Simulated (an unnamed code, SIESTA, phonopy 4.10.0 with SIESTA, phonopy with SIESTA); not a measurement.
# C (Diamond): converging finite-displacement phonons

Which setting is enough for the force constants of C (Diamond)?

Program: the unnamed code. Level of theory: DFT LDA, scalar-relativistic, plane waves, PAW (first level). Results are calculated unless marked as measured.

Experimental background.

“Fermi level pinning by defects can explain the large reported carbon 1s binding energy variations in diamond” (2019, arxiv:1902.02958) quotes from earlier work for C, diamond (bulk crystal): lattice constant a (cubic lattice constant, experimental literature value) 3.5669 Å [literature value used as input for the calculation cells; temperature not stated].

For C, diamond cubic (homoepitaxial MPCVD diamond grown without added nitrogen gas, 300 K), “A Diamond Temperature Sensor Based on the Energy Level Shift of Nitrogen-Vacancy Color Centers” (2019, pmc:6915693) gives, by confocal micro-Raman, 532 nm: Raman mode (first-order Raman line of diamond (zone-centre optical phonon)) 1332.6 cm⁻¹ [epitaxial CVD layer on HPHT type Ib diamond substrate; measurement temperature not stated …].

This is a report of a sequence of runs, with most program output left out.

### 1. Starting point

It takes space group Fd-3m (No. 227, cubic). Conventional cell: a = 3.567 Å, b = 3.567 Å, c = 3.567 Å, α = 90.00°, β = 90.00°, γ = 90.00°. Nearest to C lie 4 C at 1.54 Å.

### 2. A first look

A cheap run with smearing and empty bands tells whether the crystal has a gap, which sets the smearing width and the k meshes later on.

input.yaml

```yaml
crystal:
  lattice:
    - [-1.78337, 0.0, 1.78337]
    - [0.0, 1.78337, 1.78337]
    - [-1.78337, 1.78337, 0.0]
  atoms:
    - { symbol: C, position: [0.5, 0.5, 0.5] }
    - { symbol: C, position: [0.25, 0.25, 0.25] }
kpoints:
  mp_grid: { grid: [8, 8, 8] }
hamiltonian:
  xc: lda
scf:
  occupations: { method: gaussian, width: 0.1 }
output:
  forces: true
  stress: true
  eigenvalues: true
```

The run is started by

```console
> dft run input.yaml --threads 2 --pin off --max-ram 5120MiB --backend cpu --events-out ev --progress --plain --runs-dir out
```

Elapsed: 0.62 s, on 2 threads of Arm Neoverse N1, shared host; peak memory 0.23 GiB.

Numbers from this step:

```
pressure          : -13.08 GPa
gap on the k-mesh : 4.104 eV
volume per atom   : 5.672 Å³
```

A gap of 4.1 eV opens on this mesh, so the crystal is taken as an insulator; the start stands at -13 GPa.

### 3. Rough relaxation

The start is far from rest, so a first relaxation with loose thresholds takes it most of the way.

Edit input.yaml of step 2 so:

```diff
@@ -9,3 +9,3 @@
 kpoints:
-  mp_grid: { grid: [8, 8, 8] }
+  mp_grid: { grid: [10, 10, 10] }
 hamiltonian:
@@ -18 +18,6 @@
   eigenvalues: true
+relax:
+  adjacent_minimum: "off"
+  f_tol: 0.05
+  max_steps: 80
+  cell: { stress_tol: 0.5 }
```

It took 3.1 s on 2 threads; peak memory 0.24 GiB.

The steps of the relaxation:

| step | energy less that of the first step (eV) | largest force component (eV/Å) | pressure (GPa) | volume (Å³) |
| --- | --- | --- | --- | --- |
| 1 | 0.0000 | 0.0000 | -13.11 | 11.34 |
| 2 | -0.0133 | 0.0000 | -5.08 | 11.14 |
| 3 | -0.0162 | 0.0000 | 0.19 | 11.02 |
| 4* | -0.0141 | 0.0000 | -0.13 | 11.02 |

Relaxation steps marked * repeat the geometry before them on a plane-wave basis chosen anew for their cell, so energy and pressure can jump there.

Forces are held to the 48 operations that the run works with; a distortion that breaks them can't arise in this run.

| conventional cell, symmetrised | before | after | change |
| --- | --- | --- | --- |
| a (Å) | 3.567 | 3.532 | -1.0 % |
| b (Å) | 3.567 | 3.532 | -1.0 % |
| c (Å) | 3.567 | 3.532 | -1.0 % |
| volume (Å³/atom) | 5.67 | 5.51 | -2.9 % |

Final coordinates:

```cif
data_structure
_symmetry_space_group_name_H-M 'P 1'
_symmetry_Int_Tables_number 1
_cell_length_a 2.4976
_cell_length_b 2.4976
_cell_length_c 2.4976
_cell_angle_alpha 60.000
_cell_angle_beta 60.000
_cell_angle_gamma 60.000
_cell_volume 11.02
loop_
_atom_site_label
_atom_site_type_symbol
_atom_site_fract_x
_atom_site_fract_y
_atom_site_fract_z
_atom_site_occupancy
C1 C 0.50000 0.50000 0.50000 1
C2 C 0.25000 0.25000 0.25000 1
```

Numbers from this step:

| Property | Result |
| --- | --- |
| pressure | -0.1325 GPa |
| gap on the k-mesh | 4.206 eV |
| volume per atom | 5.508 Å³ |

### 4. Relaxing the cell and atoms

Harmonic phonons need atoms free of forces, and the cell at zero pressure is wanted, so the reference level first brings cell and atoms to rest.

input.yaml

```yaml
crystal:
  lattice:
    - [-1.7660495829, 0.0, 1.7660495829]
    - [0.0, 1.7660495829, 1.7660495829]
    - [-1.7660495829, 1.7660495829, 0.0]
  atoms:
    - { symbol: C, position: [0.5, 0.5, 0.5] }
    - { symbol: C, position: [0.25, 0.25, 0.25] }
kpoints:
  mp_grid: { grid: [10, 10, 10] }
hamiltonian:
  xc: lda
scf:
  occupations: { method: gaussian, width: 0.02 }
output:
  forces: true
  stress: true
  eigenvalues: true
  write_density: true
  write_potential: true
  elf: true
  volumetric_format: npy
relax:
  adjacent_minimum: "off"
  f_tol: 0.005
  max_steps: 80
  cell: { stress_tol: 0.05 }
```

Wall time 3.3 s (2 threads); peak memory 0.25 GiB; 3.1 s of CPU time.

Little changed from the start: no atom moved by 0.005 Å and no cell edge by 0.1 %.

Numbers from this step:

- pressure: -0.01104 GPa
- gap on the k-mesh: 4.207 eV
- volume per atom: 5.507 Å³

### 5. Tight relaxation

Linear response wants forces and stress near zero, so the relaxation is tightened. Mesh or smearing change with it, which can move the cell a little.

input.yaml

```yaml
crystal:
  lattice:
    - [-1.7658870382, 0.0, 1.7658870382]
    - [0.0, 1.7658870382, 1.7658870382]
    - [-1.7658870382, 1.7658870382, 0.0]
  atoms:
    - { symbol: C, position: [0.5, 0.5, 0.5] }
    - { symbol: C, position: [0.25, 0.25, 0.25] }
kpoints:
  mp_grid: { grid: [12, 12, 12] }
hamiltonian:
  xc: lda
scf:
  occupations: { method: fixed }
output:
  forces: true
  stress: true
  eigenvalues: true
relax:
  adjacent_minimum: "off"
  f_tol: 0.001
  max_steps: 60
  cell: { stress_tol: 0.01 }
```

Run time: 3 s. Hardware: 2 threads; peak memory 0.25 GiB.

Little changed from the start: no atom moved by 0.005 Å and no cell edge by 0.1 %.

Numbers from this step:

```
pressure          : -0.008159 GPa
gap on the k-mesh : 4.197 eV
```

The pressure is down to 0.008 GPa, small enough for phonons.

### 6. Linear response in the unnamed code

Linear response needs no supercell and no finite shift, so it serves as the reference. The response to a field is asked too, for the Born charges and infrared strengths.

input.yaml, the sections that differ from step 5:

```yaml
crystal:
  lattice:
    - [-1.7658712172, 0.0, 1.7658712172]
    - [0.0, 1.7658712172, 1.7658712172]
    - [-1.7658712172, 1.7658712172, 0.0]
  atoms:
    - { symbol: C, position: [0.5, 0.5, 0.5] }
    - { symbol: C, position: [0.25, 0.25, 0.25] }
output:
  eigenvalues: true
phonons:
  method: dfpt
  dielectric: true
  rigid_motions: translations
# kpoints, hamiltonian, scf: as in step 5
# relax: removed
```

Run time: 30 s. Hardware: 2 threads; peak memory 0.43 GiB; 45 s of CPU time.

Worked out from the results:

```
sum-rule residual before enforcement             : 1.59e-4 eV/Å²
miss of the charge sum rule                      : 4.82e-4 e
estimated error of the dielectric tensor         : 0.01524
estimated error of the Born charges              : 0.004361 e
highest optical zone-centre mode (no LO-TO term) : 1323 cm⁻¹
lowest optical zone-centre mode                  : 1323 cm⁻¹
mean high-frequency dielectric constant          : 5.765
largest Born charge in size (third of the trace) : 0 e
mean static dielectric constant                  : 5.765
```

No LO-TO term; unit eigenvectors of the mass-weighted matrix. Modes at Γ:

| mode | frequency (cm⁻¹) | symmetry |
| --- | --- | --- |
| 1 | 0.0 | T1u |
| 2 | 0.0 | T1u |
| 3 | 0.0 | T1u |
| 4 | 1323.4 | T2g |
| 5 | 1323.4 | T2g |
| 6 | 1323.4 | T2g |

Displacements in mode 4 (1323.4 cm⁻¹), the largest set to 1:
```
C1   0.00  0.00  1.00
C2   0.00  0.00 -1.00
```

The lowest optical mode at Γ lies at 1323 cm⁻¹.

### 7. Displaced cells, energy shift 0.001 Ry

At the zone centre all cells move alike, so single atoms of the unit cell are moved, by 0.02 Å along the few directions that symmetry leaves unlike. Strictly confined atomic orbitals (DZP) keep the basis small; forces then carry an error of the basis and a ripple from the real-space grid.

This step: DFT LDA, numerical atomic orbitals (DZP), PseudoDojo norm-conserving pseudopotentials converted to PSML (SIESTA 5.4.2).

forces.py

```python
import os
import numpy as np
from ase.io import read, write
from ase.units import Rydberg
from ase.calculators.siesta import Siesta
from ase.calculators.siesta.parameters import Species
from glob import glob

def calculator(label):
    return Siesta(label='siesta', directory=label, command='mpirun -n 2 siesta < PREFIX.fdf > PREFIX.out', xc='PW92', basis_set='DZP',
                  energy_shift=0.001 * Rydberg, mesh_cutoff=800 * Rydberg, spin='non-polarized', pseudo_path=os.path.abspath('pseudo'), symlink_pseudos=True,
                  species=[Species(symbol=e, basis_set='DZP', pseudopotential=e + '.psml') for e in ['C']],
                  fdf_arguments={'kgrid.MonkhorstPack': ['12 0 0 0.0', '0 12 0 0.0', '0 0 12 0.0'], 'SCF.DM.Tolerance': 1e-6, 'MaxSCFIterations': 200, 'SCF.MustConverge': True,
                                 'ElectronicTemperature': '0.01 eV', 'SCF.Mixer.Weight': 0.2, 'SCF.Mixer.History': 8, 'Diag.ParallelOverK': True,
                                 'Grid.CellSampling': ['0.5 0.5 0.0', '0.5 0.0 0.5', '0.0 0.5 0.5']})

forces = []
for name in sorted(glob('POSCAR-*')):
    atoms = read(name, format='vasp')
    atoms.calc = calculator(name.replace('POSCAR', 'disp'))
    forces.append(atoms.get_forces())
    print(name, 'energy', round(atoms.get_potential_energy(), 6), 'eV  largest force', round(float(abs(forces[-1]).max()), 5), 'eV/A', flush=True)
np.save('forces.npy', np.array(forces))
```

POSCAR

```
C 
 1.0000000000000000
    -1.7658712171871818    0.0000000000000000    1.7658712171871818
     0.0000000000000000    1.7658712171871818    1.7658712171871818
    -1.7658712171871818    1.7658712171871818   -0.0000000000000000
 C  
   2
Direct
  0.5000000000000000  0.5000000000000000  0.5000000000000000
  0.2500000000000000  0.2500000000000000  0.2500000000000000
```

displace.py

```python
import phonopy
from phonopy.interface.calculator import read_crystal_structure, write_supercells_with_displacements

cell, info = read_crystal_structure('POSCAR', interface_mode='vasp')
ph = phonopy.Phonopy(cell, supercell_matrix=[1, 1, 1], primitive_matrix='P')
ph.generate_displacements(distance=0.02)
write_supercells_with_displacements('vasp', ph.supercell, ph.supercells_with_displacements)
ph.save('phonopy_disp.yaml')
print(len(ph.supercells_with_displacements), 'displaced supercells of', len(ph.supercell), 'atoms')
```

The run is started by

```console
> python displace.py
> python forces.py
```

Worked out from the results:

| Item | Value |
| --- | --- |
| net force left over, by displaced cell | 1.10e-4 eV/Å |

The largest force component is 0.59 eV/Å.

### 8. Force constants by phonopy, energy shift 0.001 Ry

Forces over shifts give the constants, symmetry fills in the rest, and the drift of the forces is removed so that the acoustic modes vanish at Γ.

phonons.py

```python
import numpy as np
import phonopy

ph = phonopy.load('phonopy_disp.yaml', produce_fc=False, is_nac=False)
f = np.load('forces.npy')
ph.forces = f - f.mean(axis=1, keepdims=True)
ph.produce_force_constants()
ph.symmetrize_force_constants()
ph.run_qpoints([[0, 0, 0]])
print('THz', np.round(ph.qpoints.frequencies[0], 3))
ph.set_irreps([0, 0, 0], degeneracy_tolerance=0.05)
ph.show_irreps()
```

The run is started by

```console
> python phonons.py
```

Worked out from the results:

| Property | Result |
| --- | --- |
| highest optical zone-centre mode (no LO-TO term) | 1369 cm⁻¹ |
| lowest optical zone-centre mode | 1369 cm⁻¹ |

No LO-TO term; unit eigenvectors of the mass-weighted matrix. Modes at Γ:

| mode | frequency (cm⁻¹) | symmetry |
| --- | --- | --- |
| 1 | 0.0 | T1u |
| 2 | 0.0 | T1u |
| 3 | 0.0 | T1u |
| 4 | 1369.4 | T2g |
| 5 | 1369.4 | T2g |
| 6 | 1369.4 | T2g |

The highest optical mode goes from 1323 cm⁻¹ in the first run to 1369 cm⁻¹ in the same cell.

### 9. The two compared: unnamed-code LDA and SIESTA LDA DZP, shift 0.001 Ry

Both runs label their modes, so like is set beside like.

Numbers from this step:

| Item | Value |
| --- | --- |
| root-mean-square difference | 46 cm⁻¹ |
| largest difference | 46 cm⁻¹ |

Optical modes, paired by symmetry label. Frequencies side by side, by row:

| q (reciprocal lattice) | mode | unnamed-code LDA (cm⁻¹) | SIESTA LDA DZP, shift 0.001 Ry (cm⁻¹) |
| --- | --- | --- | --- |
| 0 0 0 | 4 | 1323 | 1369 |
| 0 0 0 | 5 | 1323 | 1369 |
| 0 0 0 | 6 | 1323 | 1369 |

The largest difference on the solved modes is 46.0 cm⁻¹, 3.5 % of the first level's highest frequency, on a mode that goes from 1323 to 1369 cm⁻¹.

### 10. Forces on displaced atoms, energy shift 0.005 Ry

The energy shift sets how far the orbitals reach: a small one means longer, softer and dearer orbitals.

Edit forces.py of step 7 so:

```diff
@@ -10,3 +10,3 @@
     return Siesta(label='siesta', directory=label, command='mpirun -n 2 siesta < PREFIX.fdf > PREFIX.out', xc='PW92', basis_set='DZP',
-                  energy_shift=0.001 * Rydberg, mesh_cutoff=800 * Rydberg, spin='non-polarized', pseudo_path=os.path.abspath('pseudo'), symlink_pseudos=True,
+                  energy_shift=0.005 * Rydberg, mesh_cutoff=800 * Rydberg, spin='non-polarized', pseudo_path=os.path.abspath('pseudo'), symlink_pseudos=True,
                   species=[Species(symbol=e, basis_set='DZP', pseudopotential=e + '.psml') for e in ['C']],
```

POSCAR is that of step 7.

displace.py is that of step 7.

The run is started by

```console
> python displace.py
> python forces.py
```

The largest force component is 0.59 eV/Å.

### 11. Force constants by phonopy, energy shift 0.005 Ry

phonons.py is that of step 8.

The run is started by

```console
> python phonons.py
```

The highest optical mode goes from 1323 cm⁻¹ in the first run to 1375 cm⁻¹ in the same cell.

### 12. Side by side: unnamed-code LDA and SIESTA LDA DZP, shift 0.005 Ry

Worked out from the results:

| Item | Value |
| --- | --- |
| root-mean-square difference | 51.7 cm⁻¹ |
| largest difference | 51.7 cm⁻¹ |

Optical modes, paired by symmetry label. Frequencies side by side, by row:

| q (reciprocal lattice) | mode | unnamed-code LDA (cm⁻¹) | SIESTA LDA DZP, shift 0.005 Ry (cm⁻¹) |
| --- | --- | --- | --- |
| 0 0 0 | 4 | 1323 | 1375 |
| 0 0 0 | 5 | 1323 | 1375 |
| 0 0 0 | 6 | 1323 | 1375 |

The largest difference on the solved modes is 51.7 cm⁻¹, 3.9 % of the first level's highest frequency, on a mode that goes from 1323 to 1375 cm⁻¹.

### 13. Displaced cells, energy shift 0.01 Ry

Edit forces.py of step 10 so:

```diff
@@ -10,3 +10,3 @@
     return Siesta(label='siesta', directory=label, command='mpirun -n 2 siesta < PREFIX.fdf > PREFIX.out', xc='PW92', basis_set='DZP',
-                  energy_shift=0.005 * Rydberg, mesh_cutoff=800 * Rydberg, spin='non-polarized', pseudo_path=os.path.abspath('pseudo'), symlink_pseudos=True,
+                  energy_shift=0.01 * Rydberg, mesh_cutoff=800 * Rydberg, spin='non-polarized', pseudo_path=os.path.abspath('pseudo'), symlink_pseudos=True,
                   species=[Species(symbol=e, basis_set='DZP', pseudopotential=e + '.psml') for e in ['C']],
```

POSCAR is that of step 10.

displace.py is that of step 10.

The run is started by

```console
> python displace.py
> python forces.py
```

The largest force component is 0.59 eV/Å.

### 14. From forces to phonons, energy shift 0.01 Ry

phonons.py is that of step 11.

The run is started by

```console
> python phonons.py
```

The highest optical mode goes from 1323 cm⁻¹ in the first run to 1375 cm⁻¹ in the same cell.

### 15. Side by side: unnamed-code LDA and SIESTA LDA DZP, shift 0.01 Ry

Worked out from the results:

* root-mean-square difference: 51.3 cm⁻¹
* largest difference: 51.3 cm⁻¹

Optical modes, paired by symmetry label. Frequencies side by side, by row:

| q (reciprocal lattice) | mode | unnamed-code LDA (cm⁻¹) | SIESTA LDA DZP, shift 0.01 Ry (cm⁻¹) |
| --- | --- | --- | --- |
| 0 0 0 | 4 | 1323 | 1375 |
| 0 0 0 | 5 | 1323 | 1375 |
| 0 0 0 | 6 | 1323 | 1375 |

The largest difference on the solved modes is 51.3 cm⁻¹, 3.9 % of the first level's highest frequency, on a mode that goes from 1323 to 1375 cm⁻¹.

### 16. Displaced cells, energy shift 0.02 Ry

Edit forces.py of step 13 so:

```diff
@@ -10,3 +10,3 @@
     return Siesta(label='siesta', directory=label, command='mpirun -n 2 siesta < PREFIX.fdf > PREFIX.out', xc='PW92', basis_set='DZP',
-                  energy_shift=0.01 * Rydberg, mesh_cutoff=800 * Rydberg, spin='non-polarized', pseudo_path=os.path.abspath('pseudo'), symlink_pseudos=True,
+                  energy_shift=0.02 * Rydberg, mesh_cutoff=800 * Rydberg, spin='non-polarized', pseudo_path=os.path.abspath('pseudo'), symlink_pseudos=True,
                   species=[Species(symbol=e, basis_set='DZP', pseudopotential=e + '.psml') for e in ['C']],
```

POSCAR is that of step 13.

displace.py is that of step 13.

The run is started by

```console
> python displace.py
> python forces.py
```

The largest force component is 0.58 eV/Å.

### 17. Force constants by phonopy, energy shift 0.02 Ry

phonons.py is that of step 14.

The run is started by

```console
> python phonons.py
```

The highest optical mode goes from 1323 cm⁻¹ in the first run to 1363 cm⁻¹ in the same cell.

### 18. The two compared: unnamed-code LDA and SIESTA LDA DZP, shift 0.02 Ry

Worked out from the results:

* root-mean-square difference: 39.8 cm⁻¹
* largest difference: 39.8 cm⁻¹

Optical modes, paired by symmetry label. Frequencies side by side, by row:

| q (reciprocal lattice) | mode | unnamed-code LDA (cm⁻¹) | SIESTA LDA DZP, shift 0.02 Ry (cm⁻¹) |
| --- | --- | --- | --- |
| 0 0 0 | 4 | 1323 | 1363 |
| 0 0 0 | 5 | 1323 | 1363 |
| 0 0 0 | 6 | 1323 | 1363 |

The largest difference on the solved modes is 39.8 cm⁻¹, 3.0 % of the first level's highest frequency, on a mode that goes from 1323 to 1363 cm⁻¹.

(Part 1 of 2 ends here.)

[Host names and launcher messages were left out of these logs when they were recorded.]

[Logs are printed without paths, hosts, clocks, repeated set-up lines and the standing remarks that a program may print on its own settings, such as how far it seeks lower states.]

[Hosts, paths, dates, database ids (printed as entryN), source tags and the programs' standing remarks are cut or masked in the printed files.]
